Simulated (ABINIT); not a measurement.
**NaHO (R3m): G0W0 in ABINIT against the bands in the screening**

How does the gap of NaHO (R3m) converge in the bands in the screening?

Calculated with ABINIT 10.8.3; LDA and many-body steps on it, plane waves.

### Step 1. The structure

The structure is trigonal, space group R3m (No. 160). The conventional cell has a = 3.811 Å, b = 3.811 Å, c = 7.622 Å, α = 90.00°, β = 90.00°, γ = 120.00°. Nearest to Na lie 3 H at 2.26 Å and 6 O at 2.44 to 2.65 Å. Nearest to H lie 1 O at 0.97 Å and 3 Na at 2.26 Å. Nearest to O lie 1 H at 0.97 Å and 6 Na at 2.44 to 2.65 Å. Farther neighbours and most contacts between anions are not listed.

The cell and positions are those that the Materials Project relaxed with its own functionals (PBE, PBE+U or r2SCAN), kept fixed.

### Step 2. Screening, 4×4×4 mesh, 16 bands, screening to 106.1 eV

This step: ABINIT 10.8.3; RPA screening on LDA, plane waves, norm-conserving pseudopotentials.

The RPA dielectric matrix is built and inverted for each q.

run.abi reads:

```
acell 3*1.0 Angstrom
rprim 
  1.905653384186 1.100229494321 2.540512334809
  -1.905653384186 1.100229494321 2.540512334809
  -0.000000000000 -2.200458988704 2.540512334782
ntypat 3
znucl 11 1 8
natom 3
typat 1 2 3
xred 
  0.014030000000 0.014030000000 0.014030000000
  0.613306000000 0.613306000000 0.613306000000
  0.485869000000 0.485869000000 0.485869000000
pp_dirpath "pseudos"
pseudos "Na.upf, H.upf, O.upf"
ecut 38
ngkpt 4 4 4
nshiftk 1
shiftk 0 0 0
kptopt 1
chksymbreak 0
istwfk *1
occopt 1
irdwfk 1
optdriver 3
nband 16
ecuteps 3.9
inclvkb 2
awtr 1
symchi 1
indata_prefix "in"
outdata_prefix "out"
tmpdata_prefix "tmp"
```

The run is started by

```
OMP_NUM_THREADS=1 mpirun -n 4 abinit run.abi > log
```

Log:

```text
.Version 10.8.3 of ABINIT. v10.8.2 released Aug 2026.

 Symmetries : space group R3 m (#160); Bravais hR (rhombohedral)
[... echo of the input left out ...]
== DATASET  1 ==================================================================
-   mpi_nproc: 4, omp_nthreads: 1 (-1 if OMP is not activated)

--- !DatasetInfo
iteration_state: {dtset: 1, }
dimensions: {natom: 3, nkpt: 13, mband: 16, nsppol: 1, nspinor: 1, nspden: 1, mpw: 2428, }
cutoff_energies: {ecut:  38.0, pawecutdg:  -1.0, }
electrons: {nelect:   1.60000000E+01, charge:   0.00000000E+00, occopt:   1.00000000E+00, tsmear:   1.00000000E-02, }

 SCREENING: Calculation of the susceptibility and dielectric matrices

 Based on a program developped by R.W. Godby, V. Olevano, G. Onida, and L. Reining.
 Incorporated in ABINIT by V. Olevano, G.-M. Rignanese, and M. Torrent.
.Using double precision arithmetic ; gwpc =  8

[... cell and pseudopotentials left out ...]
--------------------------------------------------------------------------------

 ==== K-mesh for the wavefunctions ====
 Number of points in the irreducible wedge :    13
[... list of points left out ...]
 Together with  6 symmetry operations and time-reversal symmetry
 yields    64 points in the full Brillouin Zone.

 ==== Q-mesh for the screening function ====
 Number of points in the irreducible wedge :    13
[... list of points left out ...]
 Together with  6 symmetry operations and time-reversal symmetry
 yields    64 points in the full Brillouin Zone.

 setmesh: FFT mesh size selected  =    24x   24x   24
          total number of points  =        13824

 vcoul_init : cutoff-mode = AUXILIARY_FUNCTION
 q-points for optical limit:   1
     1)      0.000010    0.000020    0.000030

- screening: taking advantage of time-reversal symmetry
- Maximum band index for partially occupied states nbvw = 8
- Remaining bands to be divided among processors   nbcw = 8
- Number of bands treated by each node ~2

 Number of electrons calculated from density =   16.0000; Expected =   16.0000
 average of density, n =  0.074186
 r_s =    1.4764
 omega_plasma =   26.2735 [eV]

 calculating chi0 at frequencies [eV] :
  1    0.000000E+00    0.000000E+00
  2    0.000000E+00    2.627347E+01

--------------------------------------------------------------------------------
  q-point number  1        q = ( 0.000000, 0.000000, 0.000000) [r.l.u.]
--------------------------------------------------------------------------------
[... chi0 elements left out ...]
 For q-point:  0.000010 0.000020 0.000030
  dielectric constant =   2.3013
  dielectric constant without local fields =   2.4780

  Average fulfillment of the sum rule on Im[epsilon] for q-point    1 :     10.24  [%]
[... wings left out ...]
  q-point number  2        q = ( 0.250000, 0.000000, 0.000000) [r.l.u.]
--------------------------------------------------------------------------------
[... chi0 elements left out ...]
  Average fulfillment of the sum rule on Im[epsilon] for q-point    2 :     25.31  [%]

 [... 11 further q-points ...]
```

Wall time 6.3 s (4 MPI ranks of Arm Neoverse N1, shared host); peak memory 0.4 GiB.

Numbers from this step:

```
ε∞ with local fields, on this mesh, along the program's q direction : 2.301
the same without local fields                                       : 2.478
plasma frequency                                                    : 26.27 eV
plane waves in the screening matrix                                 : 77
```

Local fields lower ε∞ by 7 %. On a Γ-centred mesh this coarse the value itself is usually too large, while a short band sum pulls it down.

### Step 3. 16 bands

The self-energy is evaluated for the states that the input lists, and the levels follow from it, in one-shot runs by the linearised quasiparticle equation.

This step: G0W0 on LDA, plane waves, norm-conserving pseudopotentials.

Edit run.abi of step 2 so:

```diff
@@ -24,8 +24,15 @@
 irdwfk 1
-optdriver 3
-nband 16
+optdriver 4
+nband 21
+gwcalctyp 0
+ecutsigx 38
+symsigma 1
+nkptgw 1
+kptgw 
+  0.0000000000 0.0000000000 0.0000000000
+bdgw 
+  7 11
 ecuteps 3.9
-inclvkb 2
-awtr 1
-symchi 1
+irdscr 1
+ppmodel 1
 indata_prefix "in"
```

Log:

```text
.Version 10.8.3 of ABINIT. v10.8.2 released Aug 2026.

 Symmetries : space group R3 m (#160); Bravais hR (rhombohedral)
[... echo of the input left out ...]
== DATASET  1 ==================================================================
-   mpi_nproc: 4, omp_nthreads: 1 (-1 if OMP is not activated)

--- !DatasetInfo
iteration_state: {dtset: 1, }
dimensions: {natom: 3, nkpt: 13, mband: 21, nsppol: 1, nspinor: 1, nspden: 1, mpw: 2428, }
cutoff_energies: {ecut:  38.0, pawecutdg:  -1.0, }
electrons: {nelect:   1.60000000E+01, charge:   0.00000000E+00, occopt:   1.00000000E+00, tsmear:   1.00000000E-02, }

 SIGMA: Calculation of the GW corrections

 Based on a program developped by R.W. Godby, V. Olevano, G. Onida, and L. Reining.
 Incorporated in ABINIT by V. Olevano, G.-M. Rignanese, and M. Torrent.
.Using double precision arithmetic ; gwpc =  8

[... cell and pseudopotentials left out ...]
--------------------------------------------------------------------------------

 ==== K-mesh for the wavefunctions ====
 Number of points in the irreducible wedge :    13
[... list of points left out ...]
 Together with  6 symmetry operations and time-reversal symmetry
 yields    64 points in the full Brillouin Zone.

 ==== Q-mesh for screening function ====
 Number of points in the irreducible wedge :    13
[... list of points left out ...]
 Together with  6 symmetry operations and time-reversal symmetry
 yields    64 points in the full Brillouin Zone.

 vcoul_init : cutoff-mode = AUXILIARY_FUNCTION
 q-points for optical limit:   1
     1)      0.000010    0.000020    0.000030
 setmesh: FFT mesh size selected  =    36x   36x   36
          total number of points  =        46656

 Number of electrons calculated from density =   16.0000; Expected =   16.0000
 average of density, n =  0.074186
 r_s =    1.4764
 omega_plasma =   26.2735 [eV]

 === KS Band Gaps ===
  >>>> For spin  1
   Minimum direct gap =   3.0749 [eV], located at k-point      :   0.0000  0.0000  0.0000
   Fundamental gap    =   3.0749 [eV], Top of valence bands at :   0.0000  0.0000  0.0000
                                       Bottom of conduction at :   0.0000  0.0000  0.0000
 SIGMA fundamental parameters:
 PLASMON POLE MODEL  1
 number of plane-waves for SigmaX                 2413
 number of plane-waves for SigmaC and W             77
 number of plane-waves for wavefunctions          2413
 number of bands                                    21
 number of independent spin polarizations            1
 number of spinorial components                      1
 number of k-points in IBZ                          13
 number of q-points in IBZ                          13
 number of symmetry operations                       6
 number of k-points in BZ                           64
 number of q-points in BZ                           64
 number of frequencies for dSigma/dE                 9
 frequency step for dSigma/dE [eV]                0.25
 number of omega for Sigma on real axis              0
 max omega for Sigma on real axis  [eV]           0.00
 zcut for avoiding poles [eV]                     0.10

 EPSILON^-1 parameters (SCR file):
 dimension of the eps^-1 matrix on file             77
 dimension of the eps^-1 matrix used                77
 number of plane-waves for wavefunctions          2413
 number of bands                                    16
 number of q-points in IBZ                          13
 number of frequencies                               2
 number of real frequencies                          1
 number of imag frequencies                          1

 matrix elements of self-energy operator (all in [eV])

 Perturbative Calculation

--- !SelfEnergy_ee
iteration_state: {dtset: 1, }
kpoint     : [   0.000,    0.000,    0.000, ]
spin       : 1
KS_gap     :    3.075
QP_gap     :    6.215
Delta_QP_KS:    3.140
data: !SigmaeeData |
     Band     E0 <VxcDFT>   SigX SigC(E0)      Z dSigC/dE  Sig(E)    E-E0       E
        7  -0.702 -18.927 -24.865   4.449   0.778  -0.286 -20.085  -1.158  -1.860
        8  -0.702 -18.927 -24.865   4.449   0.778  -0.286 -20.085  -1.158  -1.860
        9   2.373 -10.279  -5.721  -2.261   0.863  -0.159  -8.297   1.982   4.355
       10  12.151  -7.750  -2.331  -2.743   0.864  -0.158  -5.438   2.312  14.463
       11  12.151  -7.750  -2.331  -2.743   0.864  -0.158  -5.438   2.312  14.463

== END DATASET(S) ==============================================================
================================================================================

 -outvars: echo values of variables after computation  --------
           etotal      0.0000000000E+00
            nband          21
             nkpt          13
          spgroup         160
 [... the other variables as echoed above ...]

 Calculation completed.
```

Wall time 3.6 s (4 MPI ranks); peak memory 0.42 GiB.

Numbers from this step:

```yaml
g0w0_gap_on_the_points_computed: 6.215 eV
starting_gap_on_the_mesh: 3.075 eV
k_of_the_valence_top: 0, 0, 0
k_of_the_conduction_bottom: 0, 0, 0
z_at_the_valence_top: 0.778
z_at_the_conduction_bottom: 0.863
least_direct_g0w0_gap_on_the_computed_points: 6.215 eV
```

The gap on the mesh goes from 3.07 eV to 6.22 eV, a correction of +3.14 eV.

### Step 4. Screening, 4×4×4 mesh, 21 bands, screening to 106.1 eV

This step: RPA screening on LDA, plane waves, norm-conserving pseudopotentials.

Edit run.abi of step 3 so:

```diff
@@ -24,15 +24,8 @@
 irdwfk 1
-optdriver 4
+optdriver 3
 nband 21
-gwcalctyp 0
-ecutsigx 38
-symsigma 1
-nkptgw 1
-kptgw 
-  0.0000000000 0.0000000000 0.0000000000
-bdgw 
-  7 11
 ecuteps 3.9
-irdscr 1
-ppmodel 1
+inclvkb 2
+awtr 1
+symchi 1
 indata_prefix "in"
```

Log:

```text
.Version 10.8.3 of ABINIT. v10.8.2 released Aug 2026.

 Symmetries : space group R3 m (#160); Bravais hR (rhombohedral)
[... echo of the input left out ...]
== DATASET  1 ==================================================================
-   mpi_nproc: 4, omp_nthreads: 1 (-1 if OMP is not activated)

--- !DatasetInfo
iteration_state: {dtset: 1, }
dimensions: {natom: 3, nkpt: 13, mband: 21, nsppol: 1, nspinor: 1, nspden: 1, mpw: 2428, }
cutoff_energies: {ecut:  38.0, pawecutdg:  -1.0, }
electrons: {nelect:   1.60000000E+01, charge:   0.00000000E+00, occopt:   1.00000000E+00, tsmear:   1.00000000E-02, }

 SCREENING: Calculation of the susceptibility and dielectric matrices

 Based on a program developped by R.W. Godby, V. Olevano, G. Onida, and L. Reining.
 Incorporated in ABINIT by V. Olevano, G.-M. Rignanese, and M. Torrent.
.Using double precision arithmetic ; gwpc =  8

[... cell and pseudopotentials left out ...]
--------------------------------------------------------------------------------

 ==== K-mesh for the wavefunctions ====
 Number of points in the irreducible wedge :    13
[... list of points left out ...]
 Together with  6 symmetry operations and time-reversal symmetry
 yields    64 points in the full Brillouin Zone.

 ==== Q-mesh for the screening function ====
 Number of points in the irreducible wedge :    13
[... list of points left out ...]
 Together with  6 symmetry operations and time-reversal symmetry
 yields    64 points in the full Brillouin Zone.

 setmesh: FFT mesh size selected  =    24x   24x   24
          total number of points  =        13824

 vcoul_init : cutoff-mode = AUXILIARY_FUNCTION
 q-points for optical limit:   1
     1)      0.000010    0.000020    0.000030

- screening: taking advantage of time-reversal symmetry
- Maximum band index for partially occupied states nbvw = 8
- Remaining bands to be divided among processors   nbcw = 13
- Number of bands treated by each node ~3

 Number of electrons calculated from density =   16.0000; Expected =   16.0000
 average of density, n =  0.074186
 r_s =    1.4764
 omega_plasma =   26.2735 [eV]

 calculating chi0 at frequencies [eV] :
  1    0.000000E+00    0.000000E+00
  2    0.000000E+00    2.627347E+01

--------------------------------------------------------------------------------
  q-point number  1        q = ( 0.000000, 0.000000, 0.000000) [r.l.u.]
--------------------------------------------------------------------------------
[... chi0 elements left out ...]
 For q-point:  0.000010 0.000020 0.000030
  dielectric constant =   2.3347
  dielectric constant without local fields =   2.5317

  Average fulfillment of the sum rule on Im[epsilon] for q-point    1 :     16.81  [%]
[... wings left out ...]
  q-point number  2        q = ( 0.250000, 0.000000, 0.000000) [r.l.u.]
--------------------------------------------------------------------------------
[... chi0 elements left out ...]
  Average fulfillment of the sum rule on Im[epsilon] for q-point    2 :     33.66  [%]

 [... 11 further q-points ...]
```

Run time: 11 s. Hardware: 4 MPI ranks; peak memory 0.42 GiB; 44 s of CPU time.

This step gave:

```yaml
eps_infinity_with_local_fields_on_this_mesh_along_the_program_s_q_direction: 2.335
the_same_without_local_fields: 2.532
plasma_frequency: 26.27 eV
plane_waves_in_the_screening_matrix: 77
```

(Part 1 of 2 ends here.)

[Paths, hosts, dates, memory and timing lines, banners, echoed tables and standing remarks are left out of the program output.]

[Logs are printed without paths, hosts, clocks, repeated set-up lines and the standing remarks that a program may print on its own settings, such as how far it seeks lower states.]

[Runs of the session that timed out or met a known fault of the program may be left out.]

[Hosts, paths, dates, database ids (printed as entryN), source tags and the programs' standing remarks are cut or masked in the printed files.]

[G0W0 gaps are taken among the corrected bands and points alone; a level outside them can change the order at an edge.]

[Where the unnamed code stands beside ABINIT at settings called matched, ABINIT's density can come from a denser mesh and the files from another edition; pairs whose starting gaps differed by over 0.03 eV were left out, so agreement reads better than it is.]
